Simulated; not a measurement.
# Tc of Sr (Fm-3m) from its phonons

Wanted: λ, ω_log and Tc of Sr (Fm-3m). The cell shown first is a relaxed one, from steps not shown here.

Calculated with an electronic-structure code; DFT PBE, scalar-relativistic, plane waves, PAW.

## Step 1: The cell after earlier relaxation steps

Symmetry: Fm-3m, No. 225, cubic system. Conventional cell: a = 6.021 Å, b = 6.021 Å, c = 6.021 Å, α = 90.00°, β = 90.00°, γ = 90.00°. Sr has 12 Sr at 4.26 Å nearest.

## Step 2: Resistivity: q 2×2×2, k 6×6×6, scattering 12×12×12

The run that gives the couplings also evaluates McMillan's and Allen and Dynes's formulas and, where asked, the Eliashberg equations, over a range of μ*.

Contents of input.yaml:

```yaml
crystal:
  lattice:
    - [0.0, 3.0105140897, 3.0105140897]
    - [3.0105140897, 0.0, 3.0105140897]
    - [3.0105140897, 3.0105140897, 0.0]
  atoms:
    - { symbol: Sr, position: [0.0, 0.0, 0.0] }
kpoints:
  mp_grid: { grid: [6, 6, 6] }
hamiltonian:
  xc: pbe
scf:
  occupations: { method: methfessel_paxton, width: 0.2 }
output:
  eigenvalues: true
phonons:
  method: dfpt
  qmesh: [2, 2, 2]
  temperatures: { t_max: 1000, t_step: 50 }
  qpath:
    path:
      - [[0.0, 0.0, 0.0], [0.5, 0.0, 0.5], [0.625, 0.25, 0.625]]
      - [[0.375, 0.375, 0.75], [0.0, 0.0, 0.0], [0.5, 0.5, 0.5], [0.5, 0.25, 0.75], [0.5, 0.0, 0.5]]
    npoints: 10
  electrical_resistivity:
    mesh: [12, 12, 12]
    temperatures: [20.0, 50.0, 80.0, 100.0, 150.0, 200.0, 273.0, 300.0, 400.0, 500.0, 600.0, 800.0]
  superconductivity: { mesh: [12, 12, 12] }
```

Run with:

```console
$ dft run input.yaml --threads 4 --pin off --max-ram 10240MiB --backend cpu --events-out ev --progress --plain --runs-dir out
```

Numbers of over 12 decimals in the logs are rounded to 6 here.

The program printed:

```text
Engine: dft, aarch64-unknown-linux-gnu
Pseudopotentials: kind: paw
Pseudopotential: Sr, paw, valence charge 10, recommended cutoff 420 eV (normal), Sr.paw
Functional definition: PBE
  parameter kappa = 0.804
  parameter beta = 0.066725
  exchange = pbe_x(kappa = kappa, mu = beta*pi^2/3)
  correlation = pbe_c(beta = beta)
Crystal: 1 atoms, lattice volume = 54.570 Å³
Basis set: ecut = 420 eV, 1067 PW (Γ), exchange–correlation on 60×60×60 points (8 copies of the dense FFT grid, shifted against one another)
Bands: 9, of which v1, the nominal top of the filled ones, is band 5 counted from 1 (4 counted from 0)
Symmetry: 48 space group operations
k-points: 16 of 216
Non-local potential: Sr, projectors of the file, l = 0: 3, l = 1: 2, l = 2: 2
PAW form: soft (Blöchl's): semilocal exchange-correlation on the pseudo side does not see the compensation charge
PAW one-centre angular grid: Sr, 110 points (default); XC on 64 Gauss nodes
Initial density: superposition of atomic densities (neutral atoms: chi_scale 0, normalization atom), corrected by the library's trained network
Initial wavefunctions: pseudopotential atomic-orbital guess
Functional: x = pbe(κ = 0.804, μ = 0.219515), c = pbe(β = 0.066725)
SCF iter   1: F=—  HF=-3544.198442 eV  |F-HF|=—  |Δ(HF+E_count)|=         —  Δρ=7.99e-4  dr2=4.54e-4  ethr=1.77e-3  ⟨swp⟩=6.2  Hψ=1209  notcnv=0
preconditioner: auto → none  [metal: Δε(μ)=0.026 eV  Ē_g=3.489 eV  σ=0.200 eV  W_gap=0.11  n_scr=8 (ndim 8)  ℏωp=7.1 eV  f_vac=0.000  D(μ)=2.34/eV (n_scr^D=14)  sad-step TF]
SCF iter   2: F=—  HF=-3544.199099 eV  |F-HF|=—  |Δ(HF+E_count)|=   6.57e-4  S|Δr|=    0.00e0  Δρ=4.48e-4  dr2=1.79e-4  ethr=4.54e-6  ⟨swp⟩=3.2  Hψ=403  notcnv=0
SCF iter   3: F=—  HF=-3544.199150 eV  |F-HF|=—  |Δ(HF+E_count)|=   5.06e-5  S|Δr|=    0.00e0  Δρ=1.83e-4  dr2=2.49e-5  ethr=1.79e-6  ⟨swp⟩=1.0  Hψ=144  notcnv=0
SCF iter   4: F=—  HF=-3544.199141 eV  |F-HF|=—  |Δ(HF+E_count)|=   8.88e-6  S|Δr|=    0.00e0  Δρ=9.72e-5  dr2=3.16e-6  ethr=2.49e-7  ⟨swp⟩=2.3  Hψ=214  notcnv=0
SCF iter   5: F=—  HF=-3544.199148 eV  |F-HF|=—  |Δ(HF+E_count)|=   6.96e-6  S|Δr|=    0.00e0  Δρ=2.48e-5  dr2=1.51e-7  ethr=3.16e-8  ⟨swp⟩=3.0  Hψ=221  notcnv=0
SCF iter   6: F=—  HF=-3544.199145 eV  |F-HF|=—  |Δ(HF+E_count)|=   3.05e-6  S|Δr|=    0.00e0  Δρ=4.52e-6  dr2=6.11e-9  ethr=1.51e-9  ⟨swp⟩=1.4  Hψ=169  notcnv=0
SCF iter   7: F=—  HF=-3544.199145 eV  |F-HF|=—  |Δ(HF+E_count)|=   2.51e-9  S|Δr|=    0.00e0  Δρ=6.22e-7  dr2=1.50e-10  ethr=6.11e-11  ⟨swp⟩=2.1  Hψ=195  notcnv=0
SCF iter   8: F=-3544.199145 eV  HF=-3544.199145 eV  |F-HF|=1.36e-12  |Δ(HF+E_count)|=  7.00e-11  S|Δr|=    0.00e0  Δρ=5.76e-8  dr2=1.02e-12  ethr=1.00e-12  ⟨swp⟩=5.0  Hψ=748  notcnv=0
SCF 1 converged in 8 iterations: F = -3544.199145 eV  dr2 = 1.02e-12
  greatest PAW one-centre occupation: 0.988 electrons in one spin orbital (limit 2), on the Sr atom at site 0 (counted from 0), in its partial waves of l = 0
NSCF: frozen V_eff on 16 k-points
NSCF: frozen V_eff on 30 k-points
DFPT response loops at q = (0, 0, 0) (fractional): preconditioner auto → Kerker (q_TF=auto, 2.056 Å⁻¹) (partly filled bands, converged f_vac=0.000); β = 1.00, the filter's whole step (`scf.mixing.beta` (0.50) is not read by the response loops under this deck's `scf.mixing.preconditioner`; to damp them name `kerker` or `kerker_dos`, under which they read `scf.mixing.beta`, and type it under 1.00, their step now; both keys bind the ground state too); Broyden in place of MSR1
NSCF: frozen V_eff on 136 k-points
DFPT response loops at q = (0, 0, -0.5) (fractional): mixed as the last ones told, above
NSCF: frozen V_eff on 92 k-points
DFPT response loops at q = (0, -0.5, -0.5) (fractional): mixed as the last ones told, above
SCF iter   1: F=—  HF=-3544.198442 eV  |F-HF|=—  |Δ(HF+E_count)|=         —  Δρ=7.99e-4  dr2=4.54e-4  ethr=1.77e-3  ⟨swp⟩=6.2  Hψ=1209  notcnv=0
SCF iter   2: F=—  HF=-3544.199099 eV  |F-HF|=—  |Δ(HF+E_count)|=   6.57e-4  S|Δr|=    0.00e0  Δρ=4.48e-4  dr2=1.79e-4  ethr=4.54e-6  ⟨swp⟩=3.2  Hψ=403  notcnv=0
SCF iter   3: F=—  HF=-3544.199150 eV  |F-HF|=—  |Δ(HF+E_count)|=   5.06e-5  S|Δr|=    0.00e0  Δρ=1.83e-4  dr2=2.49e-5  ethr=1.79e-6  ⟨swp⟩=1.0  Hψ=144  notcnv=0
SCF iter   4: F=—  HF=-3544.199141 eV  |F-HF|=—  |Δ(HF+E_count)|=   8.88e-6  S|Δr|=    0.00e0  Δρ=9.72e-5  dr2=3.16e-6  ethr=2.49e-7  ⟨swp⟩=2.3  Hψ=214  notcnv=0
SCF iter   5: F=—  HF=-3544.199148 eV  |F-HF|=—  |Δ(HF+E_count)|=   6.96e-6  S|Δr|=    0.00e0  Δρ=2.48e-5  dr2=1.51e-7  ethr=3.16e-8  ⟨swp⟩=3.0  Hψ=221  notcnv=0
SCF iter   6: F=—  HF=-3544.199145 eV  |F-HF|=—  |Δ(HF+E_count)|=   3.05e-6  S|Δr|=    0.00e0  Δρ=4.52e-6  dr2=6.11e-9  ethr=1.51e-9  ⟨swp⟩=1.4  Hψ=169  notcnv=0
SCF iter   7: F=—  HF=-3544.199145 eV  |F-HF|=—  |Δ(HF+E_count)|=   2.51e-9  S|Δr|=    0.00e0  Δρ=6.22e-7  dr2=1.50e-10  ethr=6.11e-11  ⟨swp⟩=2.1  Hψ=195  notcnv=0
SCF iter   8: F=-3544.199145 eV  HF=-3544.199145 eV  |F-HF|=9.09e-13  |Δ(HF+E_count)|=  7.00e-11  S|Δr|=    0.00e0  Δρ=5.72e-8  dr2=9.94e-13  ethr=1.00e-12  ⟨swp⟩=1.4  Hψ=434  notcnv=0
SCF 2 converged in 8 iterations: F = -3544.199145 eV  dr2 = 9.94e-13
NSCF: frozen V_eff on 72 k-points
SCF converged after 8 iterations
Stability not checked: this state was not tested for a lower state beside it, because cold or Methfessel-Paxton smearing, or corrected tetrahedra, fill the levels in a way that the test cannot read (fill_not_monotonic; see scf.lower_state_search)
Free energy (F): -3544.199145 eV
Harris-Foulkes:  -3544.199145 eV  (|F-HF|=1.36e-12)
Internal energy: -3544.191333 eV  (E = F + TS)
E sigma→0 (E₀):  -3544.197192 eV
Entropy (-TS):   -0.007812 eV (-7.812 meV/atom)
Fermi energy:    5.128647 eV
Step filling:    the computed levels leave a gap of 0.0279 eV = 0.1 smearing widths at the electron count; against every level under it full and every level over it empty, smearing changes F+E_penalty+E_count by -6.949 meV and its σ→0 estimate by -4.996 meV
--- Per-component energies (eV) ---
  E_band       = -135.549093
  E_kinetic    = 241.584942
  E_local      = -768.781677  (includes V_loc(G=0)·N_el)
  E_nonlocal   = 202.822389
  E_hartree    = 194.422108
  E_xc         = -171.277703
  E_vxc        = -159.316478  (∫ρ·V_xc dr)
  E_paw        = -2694.712932  (= ΣΔE_a)
  E_vpaw       = -40.702462  (= ΣTr[D̂ρ^β])
  E_aug_tail   = -0.000001  (compensation charges beyond the density's cutoff)
  E_ewald      = -548.248459
  E_smearing   = -0.007812  (= −TS)
  E_closure    = 0.000000  (closes the sum)
  Σ components = -3544.199145   (vs F -3544.199145, Δ=0.00e0)
--- Band table (eV; the first three rows and the last of 16) ---
[...]
200.00      1.2858e1              no      1.2858e1      1.2858e1      1.2858e1        1.5186e1          1.2554e1
    273.00      1.6461e1              no      1.6461e1      1.6461e1      1.6461e1        1.9836e1          1.6117e1
    300.00      1.7696e1              no      1.7696e1      1.7696e1      1.7696e1        2.1487e1          1.7343e1
    400.00      2.1933e1              no      2.1933e1      2.1933e1      2.1933e1        2.7413e1          2.1579e1
    500.00      2.5750e1              no      2.5750e1      2.5750e1      2.5750e1        3.3200e1          2.5431e1
    600.00      2.9282e1              no      2.9282e1      2.9282e1      2.9282e1        3.9032e1          2.9021e1
    800.00      3.5743e1              no      3.5743e1      3.5743e1      3.5743e1        5.0996e1          3.5628e1
  mean free path at 20 K (of a tensor a third of its trace): 954 nm by what each carries, 653 by the Fermi surface alone
  mean free path at 50 K (of a tensor a third of its trace): 117 nm by what each carries, 87.1 by the Fermi surface alone
  mean free path at 80 K (of a tensor a third of its trace): 65.7 nm by what each carries, 48.4 by the Fermi surface alone
  mean free path at 100 K (of a tensor a third of its trace): 53.6 nm by what each carries, 38.8 by the Fermi surface alone
  mean free path at 150 K (of a tensor a third of its trace): 38.3 nm by what each carries, 27.0 by the Fermi surface alone
  mean free path at 200 K (of a tensor a third of its trace): 30.4 nm by what each carries, 21.3 by the Fermi surface alone
  Hall coefficient in a weak field at 200 K (a third of the trace): 5.783e-10 m³/C (as a tensor it moves by 22.4 % between the two finest meshes); by each state's relaxation time: 5.137e-10 m³/C; by a constant relaxation time: -1.437e-9 m³/C
  mean free path at 273 K (of a tensor a third of its trace): 23.9 nm by what each carries, 16.6 by the Fermi surface alone
  Hall coefficient in a weak field at 273 K (a third of the trace): 9.785e-10 m³/C (as a tensor it moves by 35.2 % between the two finest meshes); by each state's relaxation time: 9.165e-10 m³/C; by a constant relaxation time: -7.327e-10 m³/C
  mean free path at 300 K (of a tensor a third of its trace): 22.3 nm by what each carries, 15.4 by the Fermi surface alone
  Hall coefficient in a weak field at 300 K (a third of the trace): 1.044e-9 m³/C (as a tensor it moves by 27.1 % between the two finest meshes); by each state's relaxation time: 9.830e-10 m³/C; by a constant relaxation time: -5.735e-10 m³/C
  mean free path at 400 K (of a tensor a third of its trace): 18.1 nm by what each carries, 12.5 by the Fermi surface alone
  Hall coefficient in a weak field at 400 K (a third of the trace): 1.123e-9 m³/C (as a tensor it moves by 26.7 % between the two finest meshes); by each state's relaxation time: 1.068e-9 m³/C; by a constant relaxation time: -2.202e-10 m³/C
  mean free path at 500 K (of a tensor a third of its trace): 15.5 nm by what each carries, 10.6 by the Fermi surface alone
  Hall coefficient in a weak field at 500 K (a third of the trace): 1.105e-9 m³/C (as a tensor it moves by 22.6 % between the two finest meshes); by each state's relaxation time: 1.057e-9 m³/C; by a constant relaxation time: (none: it, or that of a finer mesh, parts from a neighbouring mesh's by over half of the finer one's)
  mean free path at 600 K (of a tensor a third of its trace): 13.6 nm by what each carries, 9.34 by the Fermi surface alone
  Hall coefficient in a weak field at 600 K (a third of the trace): 1.055e-9 m³/C (as a tensor it moves by 22.0 % between the two finest meshes); by each state's relaxation time: 1.013e-9 m³/C; by a constant relaxation time: (none: it, or that of a finer mesh, parts from a neighbouring mesh's by over half of the finer one's)
  mean free path at 800 K (of a tensor a third of its trace): 11.1 nm by what each carries, 7.65 by the Fermi surface alone
  Hall coefficient in a weak field at 800 K (a third of the trace): 9.509e-10 m³/C (as a tensor it moves by 18.3 % between the two finest meshes); by each state's relaxation time: 9.190e-10 m³/C; by a constant relaxation time: (none: it, or that of a finer mesh, parts from a neighbouring mesh's by over half of the finer one's)
  the resistivity times a path that all electrons share, by the Fermi surface of the deck's mesh alone (a third of the trace): 2.734e-15 Ω·m²
  not converged in the mesh (λ; λ_tr; the resistivity at 20 K by 133.87 %; the resistivity at 50 K by 149.05 %; the resistivity at 80 K by 113.69 %; the resistivity at 100 K by 87.68 %; the resistivity at 150 K by 46.17 %; the resistivity at 200 K by 27.15 %; the resistivity at 273 K by 15.16 %; the resistivity at 300 K by 13.22 %; the resistivity at 400 K by 8.74 %; the resistivity at 500 K by 7.85 %; the resistivit [...]
  vibrations of 8 cells: unjudged by the run; compare a larger repeat
  the changes of the potential over all sites missed a rigid shift's by 0.00 % (the site terms' by 0.31 %)
  between the force constants' wavevectors the phonons are obtained by Fourier interpolation alone: along a vector of fewer than three repeats the shortest translation of the supercell is 8.515 Å, and under 10.644 Å the phonon self-energy is left out by default: enlarge phonons.supercell (under dfpt, phonons.qmesh)
--- Superconductivity: potentials and phonons of a 2×2×2 supercell ---
           mesh         λ    ħω_log (meV)  μ* declared at (meV)
       12×12×12    0.1637           7.929                8.961
          6×6×6    0.3915           8.735                9.365
          3×3×3    0.1258           8.534                9.188
  λ by the species' shares of the modes' patterns: Sr 0.1637
  with the Fermi level up to 12.5 meV (the hardest mode) off, states and modes as they are: density of states 0.5190 to 1.2640 /eV of one spin and cell, λ 0.0887 to 0.1746
  transition temperature on the deck's mesh (K), isotropic and anisotropic, restricted to the Fermi surface (FSR) and over the full bandwidth (FBW), and the last with the density of states resolved in a narrower window:
        μ*   McMillan   Allen–Dynes      iso. FSR      iso. FBW    aniso. FSR    aniso. FBW  narrow window
      0.08      0.000         0.000    none_found    none_found    none_found    none_found     none_found
      0.10      0.000         0.000    none_found    none_found    none_found    none_found     none_found
      0.12      0.000         0.000    none_found    none_found    none_found    none_found     none_found
      0.13      0.000         0.000    none_found    none_found    none_found    none_found     none_found
      0.14      0.000         0.000    none_found    none_found    none_found    none_found     none_found
      0.16          -             -    none_found    none_found    none_found    none_found     none_found
      0.20          -             -    none_found    none_found    none_found    none_found     none_found
  none_found: no transition down to 0.1 K
  isotope coefficients −∂ln Tc/∂ln M under μ* = 0.13, the force constants as they are, of the isotropic transitions restricted to the Fermi surface and over the full bandwidth: Sr - and -
  not converged in the mesh (λ, the transition temperature): between neighbouring meshes, the two finest first, λ moves by 139.16 % and 67.86 % and the anisotropic transition temperature over the full bandwidth at μ* = 0.13 by (not known) and (not known); converged means that the two finest part by at most 2.00 % and 5.00 %
  vibrations of 8 cells: unjudged by the run; compare a larger repeat
  the changes of the potential over all sites missed a rigid shift's by 0.00 % (the site terms' by 0.31 %)
  between the force constants' wavevectors the phonons are obtained by Fourier interpolation alone: along a vector of fewer than three repeats the shortest translation of the supercell is 8.515 Å, and under 10.644 Å the phonon self-energy is left out by default: enlarge phonons.supercell (under dfpt, phonons.qmesh)
```

Elapsed: 14 s, on 4 threads of Arm Neoverse V1, shared host; peak memory 0.53 GiB; 48 s of CPU time.

In the SCF lines HF is the Harris–Foulkes energy and dr2 the Hartree energy of the density residual, in eV; the loop may stop once dr2 is under the threshold and the program's other checks hold. Hψ counts applications of the Hamiltonian.

This step gave:

```
gap by band count                                                              : 0.02794 eV
volume per atom                                                                : 54.57 Å³
metallic on mesh                                                               : no
gap on the k-mesh                                                              : 0.02794 eV
direct gap on mesh                                                             : 0.02794 eV
VBM k                                                                          : 0.1667, 0.3333, -0.3333
CBM k                                                                          : 0.1667, 0.3333, -0.3333
zero point energy                                                              : 0.01268 eV/cell
share of imaginary modes in the plain interpolation between solved wavevectors : 0
highest frequency, solved or plainly interpolated                              : 100.5 cm⁻¹
Debye temperature (second moment)                                              : 131 K
resistivity at 300 K                                                           : 17.7 μΩ cm
coupling constant λ                                                            : 0.1637
density of states at the Fermi level                                           : 1.163 states/eV a spin and cell
log mean phonon energy ħω_log                                                  : 7.929 meV
transport coupling constant λ_tr                                               : 0.1967, 0.1967, 0.1967 (xx, yy, zz)
```

An empty cell: under 1 mK by a formula, or no transition down to the floor of the Eliashberg search. Transition temperatures:

```tsv
μ*	McMillan Tc (K)	Allen–Dynes Tc (K)
0.08	-	-
0.1	-	-
0.12	-	-
0.13	-	-
0.14	-	-
0.16	-	-
0.2	-	-
```

[end of part 1 of 2]

[Logs are printed without paths, hosts, clocks, repeated set-up lines and the standing remarks that a program may print on its own settings, such as how far it seeks lower states.]

[Hosts, paths, dates, database ids (printed as entryN), source tags and the programs' standing remarks are cut or masked in the printed files.]
